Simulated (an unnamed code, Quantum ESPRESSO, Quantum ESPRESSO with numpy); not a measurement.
# LiHF2: band edges in two programs, part 3 of 5

How far can the band-edge numbers of LiHF2 be trusted? Compute them twice, with different programs.

Quantum ESPRESSO 7.5 and the unnamed code; DFT LDA, scalar-relativistic, plane waves, GBRV ultrasoft pseudopotentials (the session's first sound run).

So far, gap on the ground-state mesh (eV): step 2 (ground state, Quantum ESPRESSO) 8.20.

## 5. Transport from the interpolated bands, Quantum ESPRESSO

The bands are interpolated by star functions and summed on a fine mesh. With rigid bands and one relaxation time τ, the Seebeck coefficient is free of τ and the conductivities scale with it.

This step: DFT LDA, scalar-relativistic, plane waves, GBRV ultrasoft pseudopotentials (Quantum ESPRESSO with numpy post-processing).

Numbers from this step:

| Quantity | Value |
| --- | --- |
| hole density-of-states mass at 300 K | 12.8 m_e, all valleys |
| electron density-of-states mass at 300 K | 0.762 m_e, all valleys; rough where light |
| gap used | 8.198 eV |

Mean of the diagonal. Seebeck coefficient against n-type doping:

| n-type doping (cm^-3) | 300 K (μV/K) | 600 K (μV/K) | 900 K (μV/K) |
| --- | --- | --- | --- |
| 1.0e17 | -655 | -746 | -800 |
| 1.0e18 | -457 | -548 | -602 |
| 3.0e18 | -364 | -453 | -508 |
| 1.0e19 | -263 | -351 | -405 |
| 3.0e19 | -176 | -259 | -312 |
| 1.0e20 | -97.8 | -167 | -215 |
| 3.0e20 | -51.5 | -98.1 | -136 |
| 1.0e21 | -24.7 | -49.2 | -72.4 |

Mean of the diagonal. Seebeck coefficient against p-type doping:

| p-type doping (cm^-3) | 300 K (μV/K) | 600 K (μV/K) | 900 K (μV/K) |
| --- | --- | --- | --- |
| 1.0e17 | 995 | 1080 | 1126 |
| 1.0e18 | 797 | 881 | 928 |
| 3.0e18 | 702 | 787 | 833 |
| 1.0e19 | 599 | 683 | 729 |
| 3.0e19 | 504 | 588 | 635 |
| 1.0e20 | 401 | 485 | 531 |
| 3.0e20 | 308 | 390 | 436 |
| 1.0e21 | 209 | 289 | 334 |

Settings: bands on 12×12×12 points, 1086 star functions (5 a point), sums on 81×81×81; no shift of the gap.

## 6. Deformation potentials, Quantum ESPRESSO

Levels of different cells share no zero. Differences between bands need none; single edges are taken against the potential at the nuclei and a deep semicore band.

This step gave:

```yaml
modulus_for_uniform_scaling_voigt: 71.2 GPa
conduction_volume_potential: -2.08 eV, from the deepest semicore band
valence_volume_potential: 2.769 eV, from the deepest semicore band
longitudinal_constants: 87.5, 87.5, 249.9 GPa, along x, y and z of the run's Cartesian frame, ions relaxed
effective_acoustic_potentials: 2.18, 4.21 eV, electrons and holes, as the scattering model takes them: the volume part, with a shear part where a uniaxial potential or b and d were obtained; below cubic symmetry the r.m.s. over the strain directions that were run, each counted once
bulk_modulus: 56.2 GPa
volume_deformation_potential_of_the_gap: -4.849 eV, dE_gap/dlnV
pressure_coefficient_of_the_gap: 79.5 meV/GPa
```

Central differences at +-0.01; hydro per unit volume strain; mean over a degenerate set; potential at the nuclei: smooth potential under a Gaussian of 0.2 Å, mean over atoms; neither reference gives absolute potentials. Deformation, by row:

| strain | band | point | kx (Å⁻¹) | ky (Å⁻¹) | kz (Å⁻¹) | dE/d(strain), from the electrostatic potential at the nuclei (eV) | the same from the deepest semicore band (eV) | lowest branch less the mean (eV) | highest branch less the mean (eV) |
| --- | --- | --- | --- | --- | --- | --- | --- | --- | --- |
| hydro | conduction | Γ | 0 | 0 | 0 | -4.718 | -2.08 | - | - |
| hydro | valence | (0.38,0.44,0.44) | 0.142 | 0.082 | -0.611 | 0.131 | 2.769 | - | - |
| xx | conduction | Γ | 0 | 0 | 0 | -5.081 | -3.085 | - | - |
| xx | valence | (0.38,0.44,0.44) | 0.142 | 0.082 | -0.611 | -0.177 | 1.819 | - | - |
| xx | valence | (0.38,0.44,0.44) | 0 | -0.164 | -0.611 | -1.861 | 0.135 | - | - |
| zz | conduction | Γ | 0 | 0 | 0 | -3.992 | -0.077 | - | - |
| zz | valence | (0.38,0.44,0.44) | 0.142 | 0.082 | -0.611 | 1.846 | 5.762 | - | - |

One per cent more volume, by uniform scaling, moves the gap of 8.20 eV by -48 meV.

## 7. Zone-centre phonons and dielectric response, Quantum ESPRESSO

The response to fields and displacements at Γ gives ε∞, the Born charges and the optical modes.

This step: DFT LDA, scalar-relativistic, plane waves, GBRV ultrasoft pseudopotentials (Quantum ESPRESSO 7.5).

Contents of ph.in:

```
phonons
&INPUTPH
  prefix = 'x'
  outdir = './tmp'
  fildyn = 'g.dyn'
  tr2_ph = 1.0d-16
  epsil  = .true.
/
0.000000000 0.000000000 0.000000000
```

Contents of scf.in:

```
&CONTROL
  calculation = 'scf'
  prefix      = 'x'
  outdir      = './tmp'
  pseudo_dir  = './pseudo'
  tprnfor     = .true.
  tstress     = .true.
/
&SYSTEM
  ibrav       = 0
  nat         = 4
  ntyp        = 3
  ecutwfc     = 45.0
  ecutrho     = 270.0
  occupations = 'fixed'
  nbnd        = 11
/
&ELECTRONS
  conv_thr         = 1.0d-12
  mixing_beta      = 0.7
  electron_maxstep = 100
/
ATOMIC_SPECIES
 Li      6.9400  Li.upf
 H       1.0080  H.upf
 F      18.9984  F.upf
CELL_PARAMETERS angstrom
     1.441544658    0.832276197    4.339390720
    -1.441544658    0.832276197    4.339390720
     0.000000000   -1.664552393    4.339390720
ATOMIC_POSITIONS crystal
 Li     0.000000000   0.000000000   0.000000000
 H      0.500000000   0.500000000   0.500000000
 F      0.412503958   0.412503958   0.412503958
 F      0.587496042   0.587496042   0.587496042
K_POINTS automatic
 9 9 9 0 0 0
```

Command:

```console
$ OMP_NUM_THREADS=1 mpirun -n 4 ph.x -nk 4 -in ph.in > ph.out
```

The program printed:

```text
[banner, memory and clock lines left out]
Program PHONON v.7.5

     ./tmp/x.save/

     IMPORTANT: XC functional enforced from input :
     Exchange-correlation= PZ
                           (   1   1   0   0   0   0   0)
     Any further DFT definition will be discarded
     Please, verify this is what you really want

     G-vector sticks info

     Reading collected, re-writing distributed wavefunctions in ./tmp/

     Number and degeneracy of irreps per q-point
       N         xq(1)         xq(2)         xq(3)   N irreps
       1   0.000000000   0.000000000   0.000000000       8
        1   2   1   1   1   2   2   2

     Calculation of q =    0.0000000   0.0000000   0.0000000

     phonons

     bravais-lattice index     =            0
     lattice parameter (alat)  =       8.7829  a.u.
     unit-cell volume          =     210.8008 (a.u.)^3
     number of atoms/cell      =            4
     number of atomic types    =            3
     kinetic-energy cut-off    =      45.0000  Ry
     charge density cut-off    =     270.0000  Ry
     convergence threshold     =      1.0E-16
     beta                      =       0.7000
     number of iterations used =            4
     Exchange-correlation= PZ
                           (   1   1   0   0   0   0   0)

     celldm(1)=    8.78287  celldm(2)=    0.00000  celldm(3)=    0.00000
     celldm(4)=    0.00000  celldm(5)=    0.00000  celldm(6)=    0.00000

     crystal axes: (cart. coord. in units of alat)
               a(1) = (  0.3102  0.1791  0.9337 )
               a(2) = ( -0.3102  0.1791  0.9337 )
               a(3) = (  0.0000 -0.3581  0.9337 )

     reciprocal axes: (cart. coord. in units 2 pi/alat)
               b(1) = (  1.6121  0.9307  0.3570 )
               b(2) = ( -1.6121  0.9307  0.3570 )
               b(3) = ( -0.0000 -1.8614  0.3570 )

     Atoms inside the unit cell:

     Cartesian axes

     site n.  atom      mass           positions (alat units)
        1  Li      6.9400   tau(    1) = (    0.00000    0.00000    0.00000  )
        2  H       1.0080   tau(    2) = (    0.00000    0.00000    1.40050  )
        3  F      18.9984   tau(    3) = (    0.00000    0.00000    1.15542  )
        4  F      18.9984   tau(    4) = (    0.00000    0.00000    1.64557  )

     Computing dynamical matrix for
                    q = (   0.0000000   0.0000000   0.0000000 )

     13 Sym.Ops. (with q -> -q+G )

     G cutoff =  527.5657  (  15745 G-vectors)     FFT grid: ( 45, 45, 45)
     G cutoff =  351.7105  (   8585 G-vectors)  smooth grid: ( 40, 40, 40)
     number of k points=    85
                       cart. coord. in units 2pi/alat
        k(    1) = (   0.0000000   0.0000000   0.0000000), wk =   0.0027435
        k(    2) = (  -0.0000000  -0.2068265   0.0396684), wk =   0.0164609
        k(    3) = (  -0.0000000  -0.4136530   0.0793368), wk =   0.0164609
        k(    4) = (  -0.0000000  -0.6204795   0.1190053), wk =   0.0164609
        k(    5) = (  -0.0000000  -0.8273060   0.1586737), wk =   0.0164609
        k(    6) = (  -0.1791170  -0.1034132   0.0793368), wk =   0.0164609
        k(    7) = (  -0.1791170  -0.3102397   0.1190053), wk =   0.0329218
        k(    8) = (  -0.1791170  -0.5170662   0.1586737), wk =   0.0329218
        k(    9) = (  -0.1791170  -0.7238927   0.1983421), wk =   0.0329218
        k(   10) = (  -0.1791170   0.9307192  -0.1190053), wk =   0.0329218
        k(   11) = (  -0.1791170   0.7238927  -0.0793368), wk =   0.0329218
        k(   12) = (  -0.1791170   0.5170662  -0.0396684), wk =   0.0329218
        k(   13) = (  -0.1791170   0.3102397  -0.0000000), wk =   0.0164609
        k(   14) = (  -0.3582340  -0.2068265   0.1586737), wk =   0.0164609
        k(   15) = (  -0.3582340  -0.4136530   0.1983421), wk =   0.0329218
        k(   16) = (  -0.3582340  -0.6204795   0.2380105), wk =   0.0329218
[...]
k(   78) = (   0.0000000   1.4477854   0.0793368), wk =   0.0164609
        k(   79) = (   0.0000000   1.2409589   0.1190053), wk =   0.0164609
        k(   80) = (  -0.1791170  -0.1034132   0.4363526), wk =   0.0164609
        k(   81) = (  -0.1791170   1.5511987   0.1190053), wk =   0.0329218
        k(   82) = (  -0.1791170   1.3443722   0.1586737), wk =   0.0329218
        k(   83) = (   1.2538190   0.7238927  -0.1983421), wk =   0.0164609
        k(   84) = (  -0.0000000   0.0000000   0.4760210), wk =   0.0054870
        k(   85) = (   0.0000000   1.6546119   0.1586737), wk =   0.0164609

     PseudoPot. # 1 for Li read from file:
     ./pseudo/Li.upf
     Pseudo is Ultrasoft, Zval =  3.0
     Using radial grid of  751 points,  5 beta functions with:
                l(1) =   0
                l(2) =   0
                l(3) =   0
                l(4) =   1
                l(5) =   1
     Q(r) pseudized with 10 coefficients,  rinner =    1.150   1.150   1.150

     PseudoPot. # 2 for H  read from file:
     ./pseudo/H.upf
     Pseudo is Ultrasoft, Zval =  1.0
     Using radial grid of  615 points,  2 beta functions with:
                l(1) =   0
                l(2) =   0
     Q(r) pseudized with  8 coefficients,  rinner =    0.700

     PseudoPot. # 3 for F  read from file:
     ./pseudo/F.upf
     Pseudo is Ultrasoft, Zval =  7.0
     Using radial grid of  799 points,  4 beta functions with:
                l(1) =   0
                l(2) =   0
                l(3) =   1
                l(4) =   1
     Q(r) pseudized with  8 coefficients,  rinner =    0.950   0.950   0.950

     Mode symmetry, D_3d (-3m)  point group:

     Electric field:
     Dielectric constant
     Born effective charges as d Force / d E

     Atomic displacements:
     There are    8 irreducible representations

     Representation     1      1 modes -  To be done

     Representation     2      2 modes -  To be done

     Representation     3      1 modes -  To be done

     Representation     4      1 modes -  To be done

     Representation     5      1 modes -  To be done

     Representation     6      2 modes -  To be done

     Representation     7      2 modes -  To be done

     Representation     8      2 modes -  To be done

     Alpha used in Ewald sum =   2.7000

     Electric Fields Calculation

      thresh= 1.000E-02 alpha_mix =  0.700 |ddv_scf|^2 =  2.041E-08

      thresh= 1.429E-05 alpha_mix =  0.700 |ddv_scf|^2 =  2.007E-08

      thresh= 1.417E-05 alpha_mix =  0.700 |ddv_scf|^2 =  2.484E-10

      thresh= 1.576E-06 alpha_mix =  0.700 |ddv_scf|^2 =  7.909E-13

      thresh= 8.893E-08 alpha_mix =  0.700 |ddv_scf|^2 =  5.301E-14

      thresh= 2.302E-08 alpha_mix =  0.700 |ddv_scf|^2 =  7.788E-16

      thresh= 2.791E-09 alpha_mix =  0.700 |ddv_scf|^2 =  2.986E-17

     End of electric fields calculation

[...]
atom    4  F     Mean Z*:       -0.99246
      Ex  (       -0.73259       -0.00000        0.00000 )
      Ey  (        0.00000       -0.73259        0.00000 )
      Ez  (       -0.00000        0.00000       -1.51218 )

          Effective charges Sum: Mean:       -0.00504
             -0.00511        0.00000       -0.00000
             -0.00000       -0.00511        0.00000
              0.00000        0.00000       -0.00490

          Effective charges (d Force / dE) in cartesian axis with asr applied:
           atom    1  Li    Mean Z*:        1.05867
      E*x (        1.05636        0.00000       -0.00000 )
      E*y (       -0.00000        1.05636       -0.00000 )
      E*z (        0.00000       -0.00000        1.06329 )
           atom    2  H     Mean Z*:        0.92372
      E*x (        0.40627        0.00000       -0.00000 )
      E*y (       -0.00000        0.40627       -0.00000 )
      E*z (        0.00000       -0.00000        1.95863 )
           atom    3  F     Mean Z*:       -0.99120
      E*x (       -0.73132        0.00000       -0.00000 )
      E*y (        0.00000       -0.73132        0.00000 )
      E*z (        0.00000        0.00000       -1.51096 )
           atom    4  F     Mean Z*:       -0.99120
      E*x (       -0.73132       -0.00000        0.00000 )
      E*y (       -0.00000       -0.73132        0.00000 )
      E*z (       -0.00000        0.00000       -1.51096 )

     Representation #   1 mode #   1

     Self-consistent Calculation

      thresh= 1.000E-02 alpha_mix =  0.700 |ddv_scf|^2 =  3.532E-05

      thresh= 5.943E-04 alpha_mix =  0.700 |ddv_scf|^2 =  2.860E-06

      thresh= 1.691E-04 alpha_mix =  0.700 |ddv_scf|^2 =  2.477E-08

      thresh= 1.574E-05 alpha_mix =  0.700 |ddv_scf|^2 =  3.179E-09

      thresh= 5.638E-06 alpha_mix =  0.700 |ddv_scf|^2 =  9.796E-13

      thresh= 9.897E-08 alpha_mix =  0.700 |ddv_scf|^2 =  1.826E-14

      thresh= 1.351E-08 alpha_mix =  0.700 |ddv_scf|^2 =  5.230E-16

      thresh= 2.287E-09 alpha_mix =  0.700 |ddv_scf|^2 =  6.358E-19

     End of self-consistent calculation

     Convergence has been achieved

     Representation #   2 modes #   2   3

     Self-consistent Calculation

      thresh= 1.000E-02 alpha_mix =  0.700 |ddv_scf|^2 =  1.134E-06

[...]
End of self-consistent calculation

     Convergence has been achieved

     Representation #   3 mode #   4

     Self-consistent Calculation

[...]
End of self-consistent calculation

     Convergence has been achieved

     Representation #   4 mode #   5

     Self-consistent Calculation

[...]
End of self-consistent calculation

     Convergence has been achieved

     Representation #   5 mode #   6

     Self-consistent Calculation

[...]
End of self-consistent calculation

     Convergence has been achieved

     Representation #   6 modes #   7   8

     Self-consistent Calculation

[...]
End of self-consistent calculation

     Convergence has been achieved

     Representation #   7 modes #   9  10

     Self-consistent Calculation

[...]
thresh= 8.050E-08 alpha_mix =  0.700 |ddv_scf|^2 =  5.290E-15

      thresh= 7.274E-09 alpha_mix =  0.700 |ddv_scf|^2 =  1.277E-17

     End of self-consistent calculation

     Convergence has been achieved

     Representation #   8 modes #  11  12

     Self-consistent Calculation

      thresh= 1.000E-02 alpha_mix =  0.700 |ddv_scf|^2 =  1.127E-07

      thresh= 3.357E-05 alpha_mix =  0.700 |ddv_scf|^2 =  4.752E-09

      thresh= 6.893E-06 alpha_mix =  0.700 |ddv_scf|^2 =  6.058E-12

      thresh= 2.461E-07 alpha_mix =  0.700 |ddv_scf|^2 =  1.203E-13

      thresh= 3.468E-08 alpha_mix =  0.700 |ddv_scf|^2 =  4.642E-16

      thresh= 2.154E-09 alpha_mix =  0.700 |ddv_scf|^2 =  1.440E-18

     End of self-consistent calculation

     Convergence has been achieved

     Number of q in the star =    1
     List of q in the star:
          1   0.000000000   0.000000000   0.000000000

          Dielectric constant in cartesian axis

          (       1.892597432       0.000000000       0.000000000 )
          (       0.000000000       1.892597432      -0.000000000 )
          (       0.000000000      -0.000000000       2.179071349 )

          Effective charges (d Force / dE) in cartesian axis without acoustic sum rule applied (asr)

           atom    1  Li    Mean Z*:        1.05741
      Ex  (        1.05509        0.00000        0.00000 )
      Ey  (       -0.00000        1.05509        0.00000 )
      Ez  (       -0.00000        0.00000        1.06206 )
           atom    2  H     Mean Z*:        0.92246
      Ex  (        0.40499       -0.00000        0.00000 )
      Ey  (        0.00000        0.40499        0.00000 )
      Ez  (       -0.00000        0.00000        1.95741 )
           atom    3  F     Mean Z*:       -0.99246
      Ex  (       -0.73259       -0.00000       -0.00000 )
      Ey  (        0.00000       -0.73259        0.00000 )
      Ez  (        0.00000        0.00000       -1.51218 )
           atom    4  F     Mean Z*:       -0.99246
      Ex  (       -0.73259       -0.00000        0.00000 )
      Ey  (        0.00000       -0.73259        0.00000 )
      Ez  (       -0.00000        0.00000       -1.51218 )

          Effective charges Sum: Mean:       -0.00504
             -0.00511        0.00000       -0.00000
             -0.00000       -0.00511        0.00000
              0.00000        0.00000       -0.00490

          Effective charges (d Force / dE) in cartesian axis with asr applied:
           atom    1  Li    Mean Z*:        1.05867
      E*x (        1.05636        0.00000       -0.00000 )
      E*y (       -0.00000        1.05636       -0.00000 )
      E*z (        0.00000       -0.00000        1.06329 )
           atom    2  H     Mean Z*:        0.92372
      E*x (        0.40627        0.00000       -0.00000 )
      E*y (       -0.00000        0.40627       -0.00000 )
      E*z (        0.00000       -0.00000        1.95863 )
           atom    3  F     Mean Z*:       -0.99120
      E*x (       -0.73132        0.00000       -0.00000 )
      E*y (        0.00000       -0.73132        0.00000 )
      E*z (        0.00000        0.00000       -1.51096 )
           atom    4  F     Mean Z*:       -0.99120
      E*x (       -0.73132       -0.00000        0.00000 )
      E*y (       -0.00000       -0.73132        0.00000 )
      E*z (       -0.00000        0.00000       -1.51096 )

     Diagonalizing the dynamical matrix

     q = (    0.000000000   0.000000000   0.000000000 )

 **************************************************************************
     freq (    1) =      -0.468445 [THz] =     -15.625659 [cm-1]
     freq (    2) =      -0.468445 [THz] =     -15.625659 [cm-1]
     freq (    3) =      -0.397755 [THz] =     -13.267672 [cm-1]
     freq (    4) =       5.142464 [THz] =     171.534131 [cm-1]
     freq (    5) =       5.142464 [THz] =     171.534131 [cm-1]
     freq (    6) =      10.269455 [THz] =     342.552158 [cm-1]
     freq (    7) =      10.269455 [THz] =     342.552158 [cm-1]
     freq (    8) =      11.607391 [THz] =     387.180891 [cm-1]
     freq (    9) =      20.621962 [THz] =     687.874602 [cm-1]
     freq (   10) =      32.938623 [THz] =    1098.714199 [cm-1]
     freq (   11) =      32.938623 [THz] =    1098.714199 [cm-1]
     freq (   12) =      60.534637 [THz] =    2019.218138 [cm-1]
 **************************************************************************

     Mode symmetry, D_3d (-3m)  point group:

     freq (   1-   2) =        -15.6  [cm-1]   --> E_u  L_3'       I
     freq (   3-   3) =        -13.3  [cm-1]   --> A_2u L_2'       I
     freq (   4-   5) =        171.5  [cm-1]   --> E_g  L_3        R
     freq (   6-   7) =        342.6  [cm-1]   --> E_u  L_3'       I
     freq (   8-   8) =        387.2  [cm-1]   --> A_2u L_2'       I
     freq (   9-   9) =        687.9  [cm-1]   --> A_1g L_1        R
     freq (  10-  11) =       1098.7  [cm-1]   --> E_u  L_3'       I
     freq (  12-  12) =       2019.2  [cm-1]   --> A_2u L_2'       I
```

ε∞:

```
1.89 0.00 0.00
0.00 1.89 0.00
0.00 0.00 2.18
```

Born charge (rows field, columns displacement), before the sum rule (e), principal values of the symmetric part by kind of site:

| atom | atoms with these values | low | middle | high | mean |
| --- | --- | --- | --- | --- | --- |
| Li1 | 1 | 1.06 | 1.06 | 1.06 | 1.06 |
| H2 | 1 | 0.41 | 0.41 | 1.96 | 0.92 |
| F3 | 2 | -1.51 | -0.73 | -0.73 | -0.99 |

In full for F3:

```
-0.73  0.00  0.00
 0.00 -0.73  0.00
 0.00  0.00 -1.51
```

Normalised displacements of the dynamical-matrix file; no sum rule. Modes at Γ, with each element's share of the kinetic energy (negative means imaginary):

| mode | frequency (cm⁻¹) | symmetry | Li % | H % | F % |
| --- | --- | --- | --- | --- | --- |
| 1 | -15.6 | E_u L_3' I | 15 | 2 | 83 |
| 2 | -15.6 | E_u L_3' I | 15 | 2 | 83 |
| 3 | -13.3 | A_2u L_2' I | 15 | 2 | 83 |
| 4 | 171.5 | E_g L_3 R | 0 | 0 | 100 |
| 5 | 171.5 | E_g L_3 R | 0 | 0 | 100 |
| 6 | 342.6 | E_u L_3' I | 85 | 0 | 15 |
| 7 | 342.6 | E_u L_3' I | 85 | 0 | 15 |
| 8 | 387.2 | A_2u L_2' I | 83 | 0 | 16 |
| 9 | 687.9 | A_1g L_1 R | 0 | 0 | 100 |
| 10 | 1098.7 | E_u L_3' I | 0 | 97 | 3 |
| 11 | 1098.7 | E_u L_3' I | 0 | 97 | 3 |
| 12 | 2019.2 | A_2u L_2' I | 1 | 97 | 1 |

Displacements in mode 2 (-15.6 cm⁻¹), the largest set to 1:
```
Li1 0.00 1.00 0.00
H2  0.00 1.00 0.00
F3  0.00 1.00 0.00
F4  0.00 1.00 0.00
```

Displacements in mode 4 (171.5 cm⁻¹), the largest set to 1:
```
Li1  0.00  0.00  0.00
H2   0.00  0.00  0.00
F3   0.00 -1.00  0.00
F4   0.00  1.00  0.00
```

The three lowest modes stand at up to 16 cm⁻¹ in size, where pure translations would give zero.

[end of part 3 of 5]

[Launcher and loader lines and one remark on files are left out of these logs.]

[Logs are printed without paths, hosts, clocks, repeated set-up lines and the standing remarks that a program may print on its own settings, such as how far it seeks lower states.]

[Hosts, paths, dates, database ids (printed as entryN), source tags and the programs' standing remarks are cut or masked in the printed files.]
